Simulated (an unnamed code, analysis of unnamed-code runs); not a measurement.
## Al_H in AlH3 (R-3c): charge-transition levels and formation energies

Charge states of Al_H in AlH3 (R-3c), set against the band edges. Model: a cell of 64 host atoms with 1 H taken out and 1 Al put in.

Method: place-levels on r2SCAN runs: charge-transition levels and formation energies with image-charge correction and potential alignment at the atomic sites; PAW set soft_1, in the unnamed code.

## (1) The structure

The cell holds 64 atoms: 17 Al and 47 H. Cell: a = 9.361 Å, b = 9.361 Å, c = 9.361 Å, α = 56.5°, β = 56.5°, γ = 56.5°. It derives from AlH3 (space group R-3c). Nearest the centre at fractional (0.375, 0.561, 0.689): Al28 at 0.00 Å, Al25 at 1.71 Å, Al58 at 1.71 Å, H13 at 2.41 Å, H29 at 2.41 Å, H23 at 2.41 Å, H31 at 2.41 Å, H32 at 2.42 Å.

Coordinates:

```xyz
64
Lattice="4.4308 2.5581 7.8394 -4.4308 2.5581 7.8394 0.0000 -5.1162 7.8394" Properties=species:S:1:pos:R:3 pbc="T T T"
Al    0.0000    0.0000    5.8795
Al    0.0000    0.0000    0.0000
H    -0.8253    1.1287    4.8996
H     1.3901    0.1504    4.8996
H     0.5648    1.2791    6.8595
H    -1.3901   -0.1504    6.8595
H     0.8253   -1.1287    6.8595
H    -0.5648   -1.2791    4.8996
Al    0.0000   -2.5581    9.7992
Al    0.0000   -2.5581    3.9197
H    -0.8253   -1.4295    8.8193
H     1.3901   -2.4077    8.8193
H     0.5648   -1.2791   10.7792
H    -1.3901   -2.7085   10.7792
H     0.8253   -3.6868   10.7792
H    -0.5648   -3.8372    8.8193
Al   -2.2154    1.2791    9.7992
Al   -2.2154    1.2791    3.9197
H    -3.0407    2.4077    8.8193
H    -0.8253    1.4295    8.8193
H    -1.6506    2.5581   10.7792
H    -3.6055    1.1287   10.7792
H    -1.3901    0.1504   10.7792
H    -2.7802    0.0000    8.8193
Al   -2.2154   -1.2791   13.7189
Al   -2.2154   -1.2791    7.8394
H    -3.0407   -0.1504   12.7390
Al   -0.8253   -1.1287   12.7390
H    -1.6506    0.0000   14.6989
H    -3.6055   -1.4295   14.6989
H    -1.3901   -2.4077   14.6989
H    -2.7802   -2.5581   12.7390
Al    2.2154    1.2791    9.7992
Al    2.2154    1.2791    3.9197
H     1.3901    2.4077    8.8193
H     3.6055    1.4295    8.8193
H     2.7802    2.5581   10.7792
H     0.8253    1.1287   10.7792
H     3.0407    0.1504   10.7792
H     1.6506    0.0000    8.8193
Al    2.2154   -1.2791   13.7189
Al    2.2154   -1.2791    7.8394
H     1.3901   -0.1504   12.7390
H     3.6055   -1.1287   12.7390
H     2.7802    0.0000   14.6989
H     0.8253   -1.4295   14.6989
H     3.0407   -2.4077   14.6989
H     1.6506   -2.5581   12.7390
Al    0.0000    2.5581   13.7189
Al    0.0000    2.5581    7.8394
H    -0.8253    3.6868   12.7390
H     1.3901    2.7085   12.7390
H     0.5648    3.8372   14.6989
H    -1.3901    2.4077   14.6989
H     0.8253    1.4295   14.6989
H    -0.5648    1.2791   12.7390
Al    0.0000    0.0000   17.6386
Al    0.0000    0.0000   11.7591
H    -0.8253    1.1287   16.6587
H     1.3901    0.1504   16.6587
H     0.5648    1.2791   18.6186
H    -1.3901   -0.1504   18.6186
H     0.8253   -1.1287   18.6186
H    -0.5648   -1.2791   16.6587
```

The host's dielectric constants go in as inputs: (5.03, 5.03, 5.22) for the electrons alone, (11.55, 11.55, 14.49) with the ions, computed on the host (DFPT, PBEsol, on the LDA cell), and a cell off the functional's own equilibrium shifts the ionic part.

The cell's shortest repeat is 8.9 Å.

## (2) Charge states

A transition level is the Fermi level at which two charge states cost the same, so each charge needs its own total energy, at its own relaxed structure.

Each atom starts 0.05 Å or so off its site in a random direction: a symmetric start keeps its symmetry, and would miss off-centre moves and Jahn–Teller distortions. Forces are taken at the zone centre alone. The cell holds 1 electron fewer than the neutral one, with a uniform background that keeps it neutral on the whole. The electron count is odd, so at least one spin is unpaired; this run locks the moment at 1 μB.

The sampling was tested on the host first: at the k-points planned (1x1x1 Gamma-centred) its energy lies 0.024 eV an atom from the dense-mesh value, so the final energies take a denser sampling.

One state's input; the others differ in charge, spin, start and seed, and in occupations where the table says so.

Contents of qp1_M1.relax_smeared/input.yaml:

```yaml
crystal:
  lattice:
    - [2.21539426, 1.27905849, 3.91969988]
    - [-2.21539426, 1.27905849, 3.91969988]
    - [0.0, -2.55811693, 3.9196999]
  atoms:
    - { symbol: Al, position: [0.5, 0.5, 0.5] }
    - { symbol: Al, position: [0.0, 0.0, 0.0] }
    - { symbol: H, position: [0.3774695, 0.75, 0.1225305] }
    - { symbol: H, position: [0.75, 0.1225305, 0.3774695] }
    - { symbol: H, position: [0.8774695, 0.6225305, 0.25] }
    - { symbol: H, position: [0.25, 0.8774695, 0.6225305] }
    - { symbol: H, position: [0.6225305, 0.25, 0.8774695] }
    - { symbol: H, position: [0.1225305, 0.3774695, 0.75] }
  supercell: [2, 2, 2]
  defects: [{ substitution: { at: 27, symbol: Al } }]
total_charge: 1
basis:
  ecutwfc: 500
  xc_grid: 2
hamiltonian:
  xc: r2scan
  pseudopotentials: { kind: paw, paw: { folder: soft_1 } }
kpoints:
  mp_grid: { grid: [1, 1, 1] }
magnetization:
  spin_polarized: true
  initial_magnetization: 1
  spin_locking: { lock_magnetization: hard }
scf:
  occupations: { method: fermi_dirac, width: 0.01 }
  max_iter: 80
output:
  forces: true
  charged_corrections:
    epsilon: [5.03, 5.03, 5.22]
    static_epsilon: [11.55, 11.55, 14.49]
relax:
  f_tol: 0.01
  max_steps: 80
  random_displacement: { amplitude: 0.05, seed: 1645 }
checkpoint:
  write: "../qp1_M1.relax_smeared.run"
  compress: false
  write_wavefunctions: true
  write_every: 100000
```

Run with:

```sh
> dft run input.yaml --threads 4 --pin off --max-ram 7536MiB --backend cpu --events-out ev --progress --plain --runs-dir out
```

The relaxed structure is kept and the sampling changed to a 2×2×2 shifted mesh.

The run of this state that the levels use, under r2SCAN:

Contents of qp1_M1.point/input.yaml:

```yaml
crystal:
  checkpoint: "../qp1_M1.relax_smeared.run"
  host: checkpoint
total_charge: 1
basis:
  ecutwfc: 500
  xc_grid: 2
hamiltonian:
  xc: r2scan
  pseudopotentials: { kind: paw, paw: { folder: soft_1 } }
kpoints:
  mp_grid: { grid: [2, 2, 2], shift: [0.5, 0.5, 0.5] }
magnetization:
  spin_polarized: true
  initial_magnetization: 1
  spin_locking: { lock_magnetization: hard }
scf:
  occupations: { method: fermi_dirac, width: 0.01 }
  max_iter: 80
output:
  forces: true
  eigenvalues: true
  charged_corrections:
    epsilon: [5.03, 5.03, 5.22]
    static_epsilon: [11.55, 11.55, 14.49]
    defect_position: [0.375, 0.561265, 0.688735]
  eigenstates: { localisation: true }
  populations: true
  efg: {}
  band_densities: [{ bands: [v1, v1] }, { bands: [c1, c1] }]
  write_density: true
  write_potential: true
  volumetric_format: npy
checkpoint:
  read: "../qp1_M1.relax_smeared.run"
  write: "../qp1_M1.point.run"
  compress: false
  write_wavefunctions: false
  write_every: 100000
```

Relaxations under r2SCAN at the zone centre alone; times on 4 threads of Arm Neoverse V1, shared host:

```csv
charge,moment (μB),occupations,outcome,steps,largest displacement against the far atoms (Å),time
+1,1,fermi-dirac,converged,14,1.56,2.5 min
+2,0,fermi-dirac,converged,14,1.54,55 s
```

Single points under r2SCAN at a 2×2×2 shifted mesh; times on 4 threads of Arm Neoverse V1, shared host:

```
charge  moment (μB)  occupations    outcome  time
    +1            1  fermi-dirac  converged  80 s
    +2            0  fermi-dirac  converged  28 s
```

Distances (Å) from Al28 to the nearest atoms after relaxation with r2SCAN:

```
charge  moment (μB)      1.      2.      3.      4.      5.       6.
    +1            1  H 1.76  H 1.77  H 1.79  H 1.82  H 1.91  Al 2.57
    +2            0  H 1.75  H 1.76  H 1.81  H 1.84  H 1.94  Al 2.58
```

## (3) Placing the levels, r2SCAN

A charged cell interacts with its images and the background, and its potential has another zero than the host's. place-levels removes the first by a point-charge model, screened by the static dielectric constant since the ions have relaxed around the charge, and the second by comparing potentials at atoms far from the defect.

The host is a run of the defect-free crystal in the same cutoffs, grids and k-points, so that basis and sampling errors cancel in part in the differences. The host is run in a cell of 8 atoms on a matching mesh. Its band edges are searched through the zone by a band path, so the gap is smaller than, or equal to, that on the mesh. Chemical potentials are energies per atom of H (H2 molecule) and Al (fcc), run with the same functional and cutoff.

Contents of levels.point.yaml:

```yaml
host:
  run: host.point.run
states: [qp1_M1.point.run, qp2.point.run]
geometry_from:
  qp1_M1.point.run: qp1_M1.relax_smeared.run
  qp2.point.run: qp2.relax_smeared.run
  host.point.run: host.relax.run
chemical_potentials:
  H:
    energy: -15.945394
    dataset: "<sha256 of the dataset>"
  Al:
    energy: -540.418346
    dataset: <sha256 of the dataset>
epsilon: [5.03, 5.03, 5.22]
static_epsilon: [11.55, 11.55, 14.49]
vertical:
  - { from: qp1_M1.point.run, to: qp1_M1.point_neutral.run }
  - { from: qp2.point.run, to: qp2.point_neutral.run }
```

Run with:

```sh
> dft place-levels levels.point.yaml -- --threads 4 --pin off --max-ram 7536MiB
```

Numbers of over 12 decimals in the logs are rounded to 6 here.

Log:

```text
[... repeated set-up lines and file paths are left out, and long positions are rounded to six places ...]
(+2/+1) 3.083 eV above the valence edge (+3.300 eV without the band-filling correction), in the conduction band
formation energy of charge +2: -2.450 eV with the Fermi level at the valence edge
formation energy of charge +1: +0.633 eV with the Fermi level at the valence edge
vertical +1 to 0: no energy, since no alignment is typed
  the change from vertical[0].from (qp1_M1.point.run) to vertical[0].to (qp1_M1.point_neutral.run): by its potential at epsilon [5.03, 5.03, 5.22] it stands at 0.341 0.348 0.864, with an rms radius of about 4.0 Å (2.4 2.3 2.3 Å across the planes of the cell's [...]
vertical +2 to 0: no energy, since no alignment is typed
  the change from vertical[1].from (qp2.point.run) to vertical[1].to (qp2.point_neutral.run): by its potential at epsilon [5.03, 5.03, 5.22] it stands at 0.346 0.364 0.865, with an rms radius of about 3.8 Å (2.3 2.1 2.2 Å across the planes of the cell's [...]
  edges by r2scan, gap 3.045 eV; the host is sampled to repeats of 17.72 Å
  the defect's cells are sampled to repeats of 17.72 Å, like sampling
  charge +2: -9945.0059 eV with its correction of +1.372 eV, at epsilon [11.55, 11.55, 14.49], aligned at sites: +0.2745 eV, mean over 4 atomic sites at or beyond 4.43 Å from the defect at [0.3750, 0.5613, 0.6887], with +0.000000 for the charge's moments and [...]
  charge +1: -9940.8564 eV with its correction of +0.618 eV, at epsilon [11.55, 11.55, 14.49], aligned at sites: +0.4125 eV, mean over 4 atomic sites at or beyond 4.43 Å from the defect at [0.3750, 0.5613, 0.6887], with +0.000000 for the charge's moments and [...]
  of states[1] (qp2.point.run): it parts from the run at its places by a charge that spreads by about 2.3 Å along one vector (1.3 Å or more is wide), by its potential at epsilon [5.03, 5.03, 5.22], taken for that of held ions (one typed too small widens it), [...]
  of states[0] (qp1_M1.point.run): it parts from the run at its places by a charge that spreads by about 2.4 Å along one vector (1.3 Å or more is wide), by its potential at epsilon [5.03, 5.03, 5.22], taken for that of held ions (one typed too small widens [...]
  of vertical[0].from (qp1_M1.point.run): its sublattices stand up to 0.0305 Å off the host's, which by the two runs' forces adds about +0.04 eV to its energy against the host's, and moves the band edges: relax the crystal first, and build the cells on it; [...]
  vertical[0].to (qp1_M1.point_neutral.run): levels filled in part (TS 0.002 eV): its energy is of no whole electron's
  of vertical[1].from (qp2.point.run): its sublattices stand up to 0.0311 Å off the host's, which by the two runs' forces adds about +0.06 eV to its energy against the host's, and moves the band edges: relax the crystal first, and build the cells on it; [...]
  vertical[1].to (qp2.point_neutral.run): levels filled in part (TS 0.005 eV): its energy is of no whole electron's
```

It took 0.28 s on 4 threads of Arm Neoverse V1, shared host.

Levels between the charges placed, in eV above the valence top:

```
        gap (eV)  (+2/+1)
r2SCAN      3.05     3.08
```

Corrections by state:

```
charge  moment (μB)  image terms and alignment (eV)  band filling (eV)                                  ε used  over the lowest of its charge, as the program ranks them, band filling apart (eV)
    +2          0.0                           1.372                  -  principal values (11.55, 11.55, 14.49)                                                                              0.000
    +1          1.0                           0.618             -0.217  principal values (11.55, 11.55, 14.49)                                                                              0.000
```

The charged structures listed were also run neutral, and place-levels reads from each pair, by the potential or the spins, how wide the charge is by which they differ; that can be the carrier of either run.

```
charge  rms radius (Å)  spread where it is widest against the cell (Å)  wide from (Å)  reading
    +2             3.8                                            2.25           1.26     wide
    +1             4.0                                            2.37           1.26     wide
```

The neutral runs of these pairs need not share the spin of the lowest neutral state, and very wide values only mean spread over the cell.

From the program's caveats on the states, each cut to its opening words:

- charge +2: it parts from the run at its places by a charge that spreads by about 2.3 Å along one vector (1.3 Å or more is wide), by its potential at epsilon [5.03, 5.03, [...]
- charge +2, +1 (1 μB): its alignment with the host at atomic sites is doubtful: the cell is too small to show whether the defect's potential has decayed: take a larger one
- charge +2, +1 (1 μB): its alignment with the host at atomic sites is doubtful: the bonds of the host's hydrogens, which are not read, differ in the charged cell from the host's by [...]
- charge +2: the host's ions (past the first shell or, of a walk that freed a part, those that it held) aren't shown at rest: they stand up to 0.270 Å off their sites, 0.44 [...]
- charge +2: its sublattices stand up to 0.0311 Å off the host's, which by the two runs' forces adds about +0.06 eV to its energy against the host's, and moves the band [...]
- charge +1 (1 μB): it parts from the run at its places by a charge that spreads by about 2.4 Å along one vector (1.3 Å or more is wide), by its potential at epsilon [5.03, 5.03, [...]
- charge +1 (1 μB): a band-filling correction moves a carrier to the host's band edge, which changes its energy by -0.217 eV
- charge +1 (1 μB): the host's ions (past the first shell or, of a walk that freed a part, those that it held) aren't shown at rest: they stand up to 0.295 Å off their sites, 0.86 [...]
- charge +1 (1 μB): the far atoms show a dipole or second moment of the defect's charge, for which the correction takes or leaves out 0.144 eV: further moments aren't read, and [...]
- charge +1 (1 μB): its sublattices stand up to 0.0305 Å off the host's, which by the two runs' forces adds about +0.04 eV to its energy against the host's, and moves the band [...]
- charge +1 (1 μB): its moments are held at its close (magnetization.spin_locking), by a field of 0.117 eV a Bohr magneton, and its energy and levels are of the state that this [...]
- charge +1 (1 μB): flagged: stability check not made

The host's formation energy from the elements is -0.067 eV per atom; it sets how far the chemical potentials can move.

Formation energies (eV), Al-rich (Δμ(Al) = 0.00 eV, Δμ(H) = -0.09 eV):

| charge | Fermi level at the valence top | at the conduction bottom |
| --- | --- | --- |
| +2 | -2.54 | 3.55 |
| +1 | 0.54 | 3.59 |

Formation energies (eV), H-rich (Δμ(H) = 0.00 eV, Δμ(Al) = -0.27 eV):

| charge | Fermi level at the valence top | at the conduction bottom |
| --- | --- | --- |
| +2 | -2.18 | 3.91 |
| +1 | 0.90 | 3.95 |

## (4) The same at the relaxations' own k-points

The relaxations' own energies give the levels at their sampling, for comparison.

Contents of levels.relax_mesh.yaml:

```yaml
host:
  run: host.relax.run
states: [qp1_M1.relax_smeared.run, qp2.relax_smeared.run]
chemical_potentials:
  H:
    energy: -15.945394
    dataset: "<sha256 of the dataset>"
  Al:
    energy: -540.418346
    dataset: <sha256 of the dataset>
```

Run with:

```sh
> dft place-levels levels.relax_mesh.yaml -- --threads 4 --pin off --max-ram 7536MiB
```

Log:

```text
(+2/+1) 2.488 eV above the valence edge, 0.539 eV under the conduction edge
formation energy of charge +2: -2.699 eV with the Fermi level at the valence edge
formation energy of charge +1: -0.211 eV with the Fermi level at the valence edge
  edges by r2scan, gap 3.026 eV; the host is sampled to repeats of 8.86 Å
[... the lines on each state left out ...]
```

The job ended after 0.09 s (4 threads).

Levels between neighbouring charges, in eV above the valence top:

```csv
,gap (eV),(+2/+1)
the zone centre alone,3.03,2.49
a 2×2×2 shifted mesh,3.05,3.08
```

Going from the zone centre alone to a 2×2×2 shifted mesh moves formation energies against the elements by up to 0.84 eV; band-filling terms, which differ between samplings, are in these energies.

## (5) A changed set-up

The levels are placed again with one choice changed, to see how much they rest on it.

levels.try0.yaml is levels.point.yaml with these lines changed:

```diff
-epsilon: [5.03, 5.03, 5.22]
-static_epsilon: [11.55, 11.55, 14.49]
+epsilon: 1.0001
+static_epsilon: 1.0001
```

Run with:

```sh
> dft place-levels levels.try0.yaml -- --threads 4 --pin off --max-ram 7536MiB
```

Log:

```text
(+2/+1) 0.098 eV beneath the valence edge (-1.156 eV without the band-filling correction), in the valence band
formation energy of charge +2: +2.434 eV with the Fermi level at the valence edge
formation energy of charge +1: +2.337 eV with the Fermi level at the valence edge
vertical +1 to 0: no energy, since no alignment is typed
vertical +2 to 0: no energy, since no alignment is typed
  edges by r2scan, gap 3.045 eV; the host is sampled to repeats of 17.72 Å
[... the lines on each state left out ...]
```

Wall time 0.28 s (4 threads of Arm Neoverse V1, shared host).

The change: no screening of the image charge.

Levels in eV above the valence top; the changed ones are not the defect's:

```csv
,gap (eV),(+2/+1)
changed,3.05,-0.10
as set up,3.05,3.08
```

The largest shift is 3.18 eV, band-filling terms included.

## (6) Results

| Item | Value |
| --- | --- |
| gap of the host | 3.05 eV (r2SCAN) |
| level (plus 2/plus 1) | 3.08 eV above the valence top, past the conduction bottom (3.30 eV above the valence top without the band-filling term) |
| lowest of the charges placed, just above the valence top (0.02 eV) | +2 |
| lowest of the charges placed, just below the conduction bottom (0.02 eV) | +2 |
| lowest formation energy at mid-gap of the charges run, Al-rich | 0.51 eV |
| lowest formation energy at mid-gap of the charges run, H-rich | 0.86 eV |

In words: Of the charges placed (+1 and +2), +2 is the lowest from 0.02 eV above the valence top to 0.02 eV below the conduction bottom, a gap of 3.05 eV. Charges above +2 and below +1 were not placed, so these runs say nothing of levels that involve them. States placed: +2 at 0 μB; +1 at 1 μB. Other spin states or structures, where not listed, weren't placed. The program finds carriers beyond a band edge of the host and adds a band-filling term at charge +1 (-0.22 eV); steps to such a charge show no bound level, and a defect level inside a band would be read the same way. At charge +1 and +2 the atom put in ends up to 1.5 Å from its starting place, so the name tells the start alone and the levels can join different sites. Going from the zone centre alone to a 2×2×2 shifted mesh moves formation energies against the elements by up to 0.84 eV; band-filling terms, which differ between samplings, are in these energies. The program doubts the alignment of potentials for at least one state, a sign that the cell is small. Limits: the images are only 8.9 Å apart; r2SCAN makes the gap too small and tends to spread out bound carriers; force components of up to 0.17 eV/Å remain in a run at the final settings.

[Logs are printed without paths, hosts, clocks, repeated set-up lines and the standing remarks that a program may print on its own settings, such as how far it seeks lower states.]

[Hosts, paths, dates, database ids (printed as entryN), source tags and the programs' standing remarks are cut or masked in the printed files.]

[Where a table of states has a column of steps, it counts the stored structures, which are thinned; the runs took as many ionic steps or more.]

[A defect's name tells the site on which it was built; relaxed atoms can leave that site.]

[For some hosts the program warned that the k-mesh of the response run may be too coarse for force constants and the static dielectric constant; such warnings are not shown here.]
